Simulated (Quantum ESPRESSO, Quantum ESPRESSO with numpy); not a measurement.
```xyz
12
Lattice="0.000 4.164 4.164 4.164 0.000 4.164 4.164 4.164 0.000" Properties=species:S:1:pos:R:3 pbc="T T T" subject="Band extrema and thermoelectric coefficients of TiO2" method="DFT PBEsol, scalar-relativistic, plane waves, GBRV ultrasoft pseudopotentials" program="Quantum ESPRESSO 7.5 and Quantum ESPRESSO with numpy post-processing" settings_of_one_run="cutoff 45 Ry, 6×6×6 k-mesh, fixed occupations, SCF threshold 1.00e-11 Ry" cost="8 runs, 15 min in all on 4 MPI ranks of Arm Neoverse V1, shared host (the runs of this entry)" notes="Semilocal functionals usually give gaps that are too small, and light masses that are too light along with them." gap="1.793 eV, indirect" valence_band_maximum="Γ–K at 0.42" conduction_band_minimum="Γ" hole_masses_m="0.874, 3.36, 10.5" hole_valleys="12" seebeck_coefficient_at_300_k_n_type_1e19_cm_minus3_x_y_z="-323, -323, -323 µV/K" seebeck_coefficient_at_300_k_p_type_1e19_cm_minus3_x_y_z="609, 609, 609 µV/K"
Ti    3.123    3.123    5.204
Ti    5.204    3.123    3.123
Ti    3.123    5.204    3.123
Ti    5.204    5.204    5.204
O     3.250    3.250    3.250
O     5.077    3.250    5.077
O     5.077    5.077    3.250
O     3.250    5.077    5.077
O     5.332    5.332    7.159
O     7.159    5.332    5.332
O     5.332    7.159    5.332
O     7.159    7.159    7.159
```

[Launcher and loader lines and one remark on files are left out of these logs.]

[Logs are printed without paths, hosts, clocks, repeated set-up lines and the standing remarks that a program may print on its own settings, such as how far it seeks lower states.]

[Hosts, paths, dates, database ids (printed as entryN), source tags and the programs' standing remarks are cut or masked in the printed files.]
